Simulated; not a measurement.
# The valence band of NaClO4 as photoemission sees it, part 2 of 3

Wanted: projected DOS of NaClO4, weighted into photoemission and X-ray emission spectra, at several levels of theory.

DFT, PBEsol, plane-wave PAW, default files, scalar-relativistic (the session's first sound run).

So far. Step 2 (The base run): At this lattice the functional leaves a pressure of 3.5 GPa, which widens the bands against the functional's own equilibrium.

## (3) With r²SCAN

This step: DFT, r2SCAN, plane-wave PAW, default files, scalar-relativistic.

The run is repeated with r²SCAN on the same cell, to see how much the levels hang on the functional.

input.yaml reads:

```yaml
crystal:
  lattice:
    - [-2.4627043181, 2.4627043181, 3.1530216]
    - [2.4627043181, -2.4627043181, 3.1530216]
    - [2.4627043181, 2.4627043181, -3.1530216]
  atoms:
    - { symbol: Cl, position: [0.0, 0.0, 0.0] }
    - { symbol: Na, position: [0.5, 0.5, 0.0] }
    - { symbol: O, position: [0.69785418, 0.69785418, 0.66335737] }
    - { symbol: O, position: [0.30214582, 0.96550319, 0.0] }
    - { symbol: O, position: [0.96550319, 0.30214582, 0.0] }
    - { symbol: O, position: [0.03449681, 0.03449681, 0.33664263] }
kpoints:
  mp_grid: { grid: [8, 8, 8] }
  band_path:
    path:
      - [[0.0, 0.0, 0.0], [0.0, 0.0, 0.5], [0.25, 0.25, 0.25], [0.0, 0.5, 0.0], [0.0, 0.0, 0.0], [0.5, 0.5, -0.5], [0.402514, 0.597486, -0.402514]]
      - [[-0.402514, 0.402514, 0.402514], [0.0, 0.0, 0.0]]
      - [[0.0, 0.0, 0.5], [-0.305029, 0.305029, 0.5]]
      - [[0.5, 0.5, -0.305029], [0.5, 0.5, -0.5]]
    npoints: 10
scf:
  occupations: { method: fermi_dirac, width: 0.02 }
  n_extra_bands: 16
hamiltonian:
  xc: r2scan
  pseudopotentials: { kind: paw }
output:
  forces: true
  stress: true
  dos:
    projected: true
    de: 0.05
    e_range: [-30, 12]
    nscf_kmesh: { grid: [12, 12, 12] }
  fatbands: true
```

Run with:

```console
dft run input.yaml --threads 2 --pin off --max-ram 4096MiB --backend cpu --events-out ev --progress --plain --runs-dir out
```

Elapsed: 56 s, on 2 threads of Arm Neoverse V2, shared host; peak memory 0.64 GiB.

This step gave:

```yaml
free_energy: -4839.9498 eV
fermi_energy: 5.387 eV
pressure: 1.427 GPa
gap_on_the_k_mesh: 6.603 eV
share_of_occupied_states_in_no_projected_shell: 0.0168 of the occupied states in the window
gap_on_the_path: 6.603 eV
least_direct_gap_on_the_path: 7.480 eV
```

Electronic bands along the path, in eV, zero at the valence-band maximum; v1 is the highest filled band, c1 the lowest empty one:

| point | v4 | v3 | v2 | v1 |
| --- | --- | --- | --- | --- |
| Γ | -2.25 | -1.01 | -0.88 | -0.88 |
| halfway | -2.38 | -0.76 | -0.68 | -0.67 |
| X | -2.52 | -0.56 | -0.50 | -0.32 |
| halfway | -2.63 | -0.57 | -0.53 | -0.33 |
| P | -2.88 | -0.57 | -0.57 | -0.33 |
| halfway | -2.46 | -0.74 | -0.56 | -0.26 |
| N | -2.29 | -0.88 | -0.54 | -0.24 |
| halfway | -2.27 | -0.90 | -0.72 | -0.58 |
| Γ | -2.25 | -1.01 | -0.88 | -0.88 |
| halfway | -2.67 | -0.62 | -0.62 | -0.44 |
| M | -3.13 | -0.34 | -0.34 | 0.00 |
| halfway | -3.10 | -0.35 | -0.34 | -0.01 |
| S | -3.01 | -0.40 | -0.36 | -0.06 |
| jump to S0 | -3.01 | -0.40 | -0.36 | -0.06 |
| halfway | -2.54 | -0.73 | -0.64 | -0.57 |
| Γ | -2.25 | -1.01 | -0.88 | -0.88 |
| jump to X | -2.52 | -0.56 | -0.50 | -0.32 |
| halfway | -2.56 | -0.51 | -0.49 | -0.26 |
| R | -2.82 | -0.42 | -0.41 | -0.11 |
| jump to G | -2.82 | -0.42 | -0.41 | -0.11 |
| halfway | -3.03 | -0.36 | -0.36 | -0.03 |
| M | -3.13 | -0.34 | -0.34 | 0.00 |

Of the projections kept (Cl s, Cl p, Na s, O s, O p, not projected), the largest for each band there; the rest of the weight can lie on other orbitals:

| point | v4 | v3 | v2 | v1 |
| --- | --- | --- | --- | --- |
| Γ | O p 0.94 | O p 1.00 | O p 0.99 | O p 0.99 |
| X | O p 0.94 | O p 0.99 | O p 0.99 | O p 1.00 |
| P | O p 0.91 | O p 0.99 | O p 0.99 | O p 1.00 |
| N | O p 0.94 | O p 0.99 | O p 0.99 | O p 0.99 |
| Γ | O p 0.94 | O p 1.00 | O p 0.99 | O p 0.99 |
| M | O p 0.93 | O p 0.99 | O p 0.99 | O p 1.00 |

The DOS has structure finer than the step of the table below, so its rows give means over 2 eV, whole bins alone (the curve runs from -23.0 to 15.2 eV). Peaks (eV: height): total -21.3: 28.5, -20.9: 30.8, -0.6: 14.7, 8.5: 17.9; O 2p -3.5: 9.33, -3.1: 7.35, -0.6: 14.6, 8.5: 7.62; O 2s -21.4: 4.14, -20.9: 16.1, -10.2: 4.91, -7.7: 2.85; Cl 3p -21.4: 1.82, -20.9: 6.97, -7.7: 2.40, 8.4: 5.45; Na 3p* 8.2: 0.993, 8.4: 2.66, 13.4: 2.19, 14.7: 4.05.

* holds the states left over by the projection beside any projected weight of its own. Table of DOS by E, zero at the valence-band maximum; means over each step; 7 of 8 lines; values in states/eV/cell:

| E (eV) | total | O 2p | O 2s | Cl 3p | Na 3p* | Cl 3s | Na 3s |
| --- | --- | --- | --- | --- | --- | --- | --- |
| -20 | 2.36 | 0.120 | 1.25 | 0.543 | 0 | 6.0e-5 | 0.00484 |
| -18 | 0 | 0 | 0 | 0 | 0 | 0 | 0 |
| -16 | 0 | 0 | 0 | 0 | 0 | 0 | 0 |
| -14 | 0 | 0 | 0 | 0 | 0 | 0 | 0 |
| -12 | 0 | 0 | 0 | 0 | 0 | 0 | 0 |
| -10 | 1.00 | 0.267 | 0.561 | 0.00121 | 0.00898 | 0.129 | 0.0329 |
| -8 | 2.96 | 1.51 | 0.765 | 0.623 | 0.0448 | 6.9e-4 | 0.0196 |
| -6 | 0.0387 | 0.0195 | 0.0105 | 0.00784 | 8.0e-4 | 2.3e-6 | 1.3e-4 |
| -4 | 2.74 | 2.55 | 0.00940 | 0.0227 | 0.129 | 5.0e-4 | 0.0341 |
| -2 | 2.26 | 2.11 | 0.0153 | 0.0245 | 0.105 | 6.1e-4 | 0.00423 |
| 0 | 3.00 | 2.97 | 0.00107 | 0.00116 | 0.0178 | 1.1e-4 | 0.00238 |
| 2 | 0 | 0 | 0 | 0 | 0 | 0 | 0 |
| 4 | 0 | 0 | 0 | 0 | 0 | 0 | 0 |
| 6 | 0.0201 | 0.00339 | 0.00461 | 1.3e-5 | 1.9e-4 | 0.00229 | 0.00958 |
| 8 | 3.90 | 1.52 | 0.233 | 1.11 | 0.570 | 0.296 | 0.179 |
| 10 | 0.897 | 0.177 | 0.0320 | 0.0519 | 0.110 | 0.0589 | 0.467 |
| 12 | 1.47 | 0.0464 | 0.0124 | 0.0530 | 1.19 | 0.00328 | 0.164 |
| 14 | 2.17 | 0.0386 | 0.00518 | 0.0335 | 2.06 | 0.00809 | 0.0210 |

Maxima picked by a test of local sharpness, so broad peaks and shoulders can be missing; peaks within 0.45 eV of a curve's cut are left out. Valence peaks, by row:

| photon energy (eV) | binding energy (eV) | height (% of the maximum within 13 eV) | main shell | its share (%) |
| --- | --- | --- | --- | --- |
| 21.2 | 3.083 | 70.01 | O 2p | 98.82 |
| 21.2 | 0.583 | 100 | O 2p | 99.93 |
| 40.8 | 21.18 | 23.84 | Na 2p | 64.28 |
| 40.8 | 10.18 | 9.619 | O 2p | 63.01 |
| 40.8 | 7.433 | 38.47 | O 2p | 85.95 |
| 40.8 | 3.083 | 69.59 | O 2p | 99.6 |
| 40.8 | 0.583 | 100 | O 2p | 99.93 |
| 600 | 21.13 | 207.9 | Na 2p | 52.97 |
| 600 | 10.18 | 53.76 | O 2s | 77.77 |
| 600 | 7.433 | 100 | O 2s | 58.52 |
| 600 | 3.083 | 39.43 | O 2p | 91.43 |
| 600 | 0.583 | 52.68 | O 2p | 98.65 |
| 1487 | 21.08 | 176 | O 2s | 54.77 |
| 1487 | 10.18 | 66.56 | O 2s | 74.52 |
| 1487 | 7.433 | 100 | O 2s | 69.41 |
| 1487 | 3.083 | 21.11 | O 2p | 83.17 |
| 1487 | 0.583 | 26.07 | O 2p | 97.12 |
| 5415 | 21.03 | 152.5 | O 2s | 76.24 |
| 5415 | 10.18 | 90.85 | O 2s | 64.75 |
| 5415 | 7.433 | 100 | O 2s | 82.33 |
| 5415 | 0.583 | 9.017 | O 2p | 90.96 |

Spectra as before, but with a recipe of its own (widths, and in some runs the light), which changes peak heights and what is resolved: Gaussian 0.3 eV, Lorentzian 0.1 eV plus 0.05 times the binding energy, unpolarised light, analyser at 60°, Fermi edge at 300 K; some photon energies differ too.

The two runs compared:

| quantity | this run | base run | difference |
| --- | --- | --- | --- |
| gap on the path (eV) | 6.6028 | 5.7928 | 0.810 |
| least direct gap on the path (eV) | 7.4803 | 6.6699 | 0.810 |
| gap on the k-mesh (eV) | 6.6028 | 5.7928 | 0.810 |

The two runs differ clearly in the gap on the k-mesh: 6.60 eV against 5.79 eV.

At this level the gap is 6.60 eV on the path.

## (4) With LDA

This step: DFT, LDA, plane-wave PAW, default files, scalar-relativistic.

The run is repeated with LDA on the same cell, to see how much the levels hang on the functional.

input.yaml: that of step 3 with these lines changed.

```diff
@@ -25,3 +25,3 @@
 hamiltonian:
-  xc: r2scan
+  xc: lda
   pseudopotentials: { kind: paw }
```

It took 34 s on 2 threads; peak memory 0.45 GiB.

This step gave:

* free energy: -4725.2729 eV
* Fermi energy: 5.059 eV
* pressure: -0.9754 GPa
* gap on the k-mesh: 5.601 eV
* share of occupied states in no projected shell: 0.0164 of the occupied states in the window
* gap on the path: 5.601 eV
* least direct gap on the path: 6.497 eV

Electronic bands along the path, in eV, zero at the valence-band maximum; v1 is the highest filled band, c1 the lowest empty one:

| point | v4 | v3 | v2 | v1 | c1 |
| --- | --- | --- | --- | --- | --- |
| Γ | -2.27 | -1.03 | -0.90 | -0.90 | 5.60 |
| halfway | -2.42 | -0.78 | -0.69 | -0.68 | 6.58 |
| X | -2.56 | -0.56 | -0.51 | -0.33 | 7.24 |
| halfway | -2.67 | -0.57 | -0.54 | -0.33 | 7.21 |
| P | -2.91 | -0.57 | -0.57 | -0.33 | 7.27 |
| halfway | -2.50 | -0.76 | -0.56 | -0.27 | 7.19 |
| N | -2.32 | -0.91 | -0.55 | -0.24 | 7.26 |
| halfway | -2.29 | -0.92 | -0.73 | -0.59 | 6.45 |
| Γ | -2.27 | -1.03 | -0.90 | -0.90 | 5.60 |
| halfway | -2.72 | -0.63 | -0.63 | -0.45 | 6.91 |
| M | -3.21 | -0.34 | -0.34 | 0.00 | 7.47 |
| halfway | -3.16 | -0.36 | -0.34 | -0.01 | 7.45 |
| S | -3.05 | -0.41 | -0.36 | -0.06 | 7.42 |
| jump to S0 | -3.05 | -0.41 | -0.36 | -0.06 | 7.42 |
| halfway | -2.58 | -0.75 | -0.65 | -0.58 | 6.87 |
| Γ | -2.27 | -1.03 | -0.90 | -0.90 | 5.60 |
| jump to X | -2.56 | -0.56 | -0.51 | -0.33 | 7.24 |
| halfway | -2.59 | -0.51 | -0.49 | -0.26 | 7.34 |
| R | -2.86 | -0.42 | -0.41 | -0.11 | 7.35 |
| jump to G | -2.86 | -0.42 | -0.41 | -0.11 | 7.35 |
| halfway | -3.09 | -0.36 | -0.36 | -0.03 | 7.42 |
| M | -3.21 | -0.34 | -0.34 | 0.00 | 7.47 |

Of the projections kept (Cl s, Cl p, Na s, O s, O p, not projected), the largest for each band there; the rest of the weight can lie on other orbitals:

| point | v4 | v3 | v2 | v1 | c1 |
| --- | --- | --- | --- | --- | --- |
| Γ | O p 0.93 | O p 1.00 | O p 0.99 | O p 0.99 | Na s 0.50 |
| X | O p 0.94 | O p 0.99 | O p 0.99 | O p 1.00 | O p 0.32 |
| P | O p 0.94 | O p 0.99 | O p 0.99 | O p 1.00 | O p 0.50 |
| N | O p 0.93 | O p 0.99 | O p 0.99 | O p 0.99 | O p 0.38 |
| Γ | O p 0.93 | O p 1.00 | O p 0.99 | O p 0.99 | Na s 0.50 |
| M | O p 0.92 | O p 0.99 | O p 0.99 | O p 1.00 | Cl p 0.40 |

The DOS has structure finer than the step of the table below, so its rows give means over 2 eV, whole bins alone (the curve runs from -27.2 to 14.7 eV). Peaks (eV: height): total -26.3: 18.4, -20.7: 58.3, -19.8: 41.7, 7.6: 19.1; O 2p -3.5: 8.82, -3.0: 7.81, -0.6: 14.2, 7.6: 7.84; O 2s -26.3: 5.78, -19.8: 25.0, -9.5: 4.59, -7.4: 3.15; Cl 3p -19.8: 11.9, -7.4: 2.28, 7.6: 5.92; Na 3p* 7.6: 3.15, 12.0: 2.20, 13.3: 3.96, 14.4: 4.43.

* holds the states left over by the projection beside any projected weight of its own. The DOS by E, zero at the valence-band maximum; means over each step; 7 of 8 lines; values in states/eV/cell:

| E (eV) | total | O 2p | O 2s | Cl 3p | Na 3p* | Cl 3s | Na 3s |
| --- | --- | --- | --- | --- | --- | --- | --- |
| -26 | 1.00 | 0.162 | 0.313 | 4.2e-5 | 0 | 0.495 | 0.0175 |
| -24 | 0 | 0 | 0 | 0 | 0 | 0 | 0 |
| -22 | 0 | 0 | 0 | 0 | 0 | 0 | 0 |
| -20 | 6.00 | 0.210 | 1.84 | 0.894 | 0 | 4.9e-4 | 0.0129 |
| -18 | 0 | 0 | 0 | 0 | 0 | 0 | 0 |
| -16 | 0 | 0 | 0 | 0 | 0 | 0 | 0 |
| -14 | 0 | 0 | 0 | 0 | 0 | 0 | 0 |
| -12 | 0 | 0 | 0 | 0 | 0 | 0 | 0 |
| -10 | 1.000 | 0.261 | 0.573 | 0.00178 | 0.00996 | 0.116 | 0.0389 |
| -8 | 2.02 | 1.01 | 0.567 | 0.400 | 0.0313 | 7.0e-4 | 0.0103 |
| -6 | 0.977 | 0.481 | 0.278 | 0.190 | 0.0156 | 2.7e-4 | 0.0126 |
| -4 | 2.79 | 2.57 | 0.0139 | 0.0305 | 0.136 | 7.0e-4 | 0.0396 |
| -2 | 2.22 | 2.06 | 0.0175 | 0.0277 | 0.107 | 6.9e-4 | 0.00375 |
| 0 | 2.99 | 2.97 | 0.00132 | 0.00141 | 0.0182 | 1.4e-4 | 0.00281 |
| 2 | 0 | 0 | 0 | 0 | 0 | 0 | 0 |
| 4 | 0 | 0 | 0 | 0 | 0 | 0 | 0 |
| 6 | 0.278 | 0.0705 | 0.0467 | 0.00584 | 0.00922 | 0.0439 | 0.102 |
| 8 | 3.83 | 1.51 | 0.208 | 1.10 | 0.584 | 0.265 | 0.161 |
| 10 | 1.55 | 0.181 | 0.0380 | 0.0608 | 0.680 | 0.0494 | 0.540 |
| 12 | 1.87 | 0.0356 | 0.00677 | 0.0476 | 1.75 | 0.00480 | 0.0201 |

Side by side:

| quantity | this run | base run | difference |
| --- | --- | --- | --- |
| gap on the path (eV) | 5.601 | 5.7928 | -0.192 |
| least direct gap on the path (eV) | 6.4975 | 6.6699 | -0.172 |
| gap on the k-mesh (eV) | 5.6010 | 5.7928 | -0.192 |

One result that differs is the gap on the path, 5.60 eV against 5.79 eV.

At this level the gap is 5.60 eV on the path.

## (5) A coarser DOS mesh

This step: DFT, PBEsol, plane-wave PAW, default files, scalar-relativistic.

A coarser mesh is cheaper; this run shows what it does to the DOS. The DOS is also smeared by Gaussians here, in place of tetrahedra.

input.yaml, the sections that differ from step 4:

```yaml
kpoints:
  mp_grid: { grid: [8, 8, 8] }
hamiltonian:
  xc: pbesol
  pseudopotentials: { kind: paw }
output:
  forces: true
  stress: true
  dos:
    projected: true
    de: 0.05
    e_range: [-30, 12]
    nscf_kmesh: { grid: [4, 4, 4] }
    method: { smearing: { sigma: 0.3, scheme: gaussian } }
# crystal, scf: as in step 4
```

Run time: 8.8 s. Hardware: 2 threads; peak memory 0.44 GiB.

Numbers from this step:

```
free energy                                    : -4773.7515 eV
Fermi energy                                   : 5.436 eV
pressure                                       : 3.456 GPa
gap on the k-mesh                              : 5.793 eV
share of occupied states in no projected shell : 0.0163 of the occupied states in the window
```

Maxima picked by a test of local sharpness, so broad peaks and shoulders can be missing; peaks within 0.45 eV of a curve's cut are left out. Valence peaks, by row:

| photon energy (eV) | binding energy (eV) | height (% of the maximum within 13 eV) | main shell | its share (%) |
| --- | --- | --- | --- | --- |
| 150 | 26.3 | 13.37 | O 2s | 38.96 |
| 150 | 20.45 | 145.3 | Na 2p | 75.44 |
| 150 | 9.596 | 26.95 | O 2s | 66.88 |
| 150 | 7.196 | 70.17 | O 2p | 43.4 |
| 150 | 2.996 | 87.24 | O 2p | 96.58 |
| 150 | 0.5461 | 100 | O 2p | 99.28 |
| 1487 | 26.35 | 40.36 | Cl 3s | 61.08 |
| 1487 | 20.1 | 143.4 | O 2s | 60.04 |
| 1487 | 9.646 | 62.66 | O 2s | 75.91 |
| 1487 | 7.196 | 100 | O 2s | 73.74 |
| 1487 | 2.946 | 24.57 | O 2p | 75.28 |
| 1487 | 0.5461 | 23.11 | O 2p | 94.32 |
| 2150 | 26.35 | 46.92 | Cl 3s | 65.86 |
| 2150 | 20.05 | 136.6 | O 2s | 67.22 |
| 2150 | 9.646 | 67.86 | O 2s | 73.79 |
| 2150 | 7.196 | 100 | O 2s | 77.63 |
| 2150 | 2.946 | 19.45 | O 2p | 68.69 |
| 2150 | 0.5461 | 17.08 | O 2p | 92.16 |
| 5950 | 26.4 | 70.06 | Cl 3s | 75.97 |
| 5950 | 20 | 126 | O 2s | 81.42 |
| 5950 | 9.646 | 83.79 | O 2s | 66.29 |
| 5950 | 7.196 | 100 | O 2s | 86.11 |
| 5950 | 2.946 | 11.17 | O 2p | 45.11 |
| 5950 | 0.5461 | 7.377 | O 2p | 80.48 |

Spectra as before, but with a recipe of its own (widths, and in some runs the light), which changes peak heights and what is resolved: Gaussian 0.3 eV, Lorentzian 0.1 eV plus 0.08 times the binding energy, unpolarised light, analyser at 90°, Fermi edge at 20 K; some photon energies differ too.

## (6) Another try

In this try the input is made faulty on purpose, to show what that does.

This step: DFT, PBEsol, plane-wave PAW, default files, scalar-relativistic; changed: kpoints.mp_grid.grid = [1, 1, 1], scf.max_iter = 60.

input.yaml: that of step 5 with these lines changed.

```diff
@@ -13,3 +13,3 @@
 kpoints:
-  mp_grid: { grid: [8, 8, 8] }
+  mp_grid: { grid: [1, 1, 1] }
 scf:
@@ -17,2 +17,3 @@
   n_extra_bands: 16
+  max_iter: 60
 hamiltonian:
@@ -27,3 +28,2 @@
     e_range: [-30, 12]
-    nscf_kmesh: { grid: [4, 4, 4] }
-    method: { smearing: { sigma: 0.3, scheme: gaussian } }
+    nscf_kmesh: { grid: [12, 12, 12] }
```

It took 16 s on 2 threads; peak memory 0.45 GiB; 33 s of CPU time.

Residual by cycle:

cycle, log10 residual and a bar from the least value:
```
        1       -1.4 ##############################
        2       -2.3 ##########################
        3       -2.9 ########################
        4       -3.9 ####################
        5       -5.7 ############
        6       -6.7 ########
        7       -8.7
```

The run finished. A setting was moved off its sound value on purpose, so it serves as a test and not as the result.

The fault put into the input: one k-point for a small cell (kpoints.mp_grid.grid = [1, 1, 1]).

Side by side:

| quantity | this run | sound run | difference |
| --- | --- | --- | --- |
| free energy (eV) | -4773.4 | -4773.8 | 0.367 |
| energy at zero smearing (eV) | -4773.4 | -4773.8 | 0.367 |
| Fermi energy (eV) | 5.0046 | 5.4357 | -0.431 |
| pressure (GPa) | 0.014478 | 3.4561 | -3.44 |
| gap on the k-mesh (eV) | 6.6593 | 5.7928 | 0.867 |
| share of occupied states in no projected shell (of the occupied states in the window) | 0.0171 | 0.0163 | 8.0e-4 |

One result that differs is the pressure, 0.0145 GPa against 3.46 GPa.

(Part 2 of 3 ends here.)

[Logs are printed without paths, hosts, clocks, repeated set-up lines and the standing remarks that a program may print on its own settings, such as how far it seeks lower states.]

[Hosts, paths, dates, database ids (printed as entryN), source tags and the programs' standing remarks are cut or masked in the printed files.]

[Maps of the electrostatic potential energy from the program leave out the sawtooth potential of an applied field or a dipole correction, so their vacuum need not be flat; work functions include it.]

[Peak lists hold at most the 14 tallest peaks of each spectrum; further lines can be left out.]
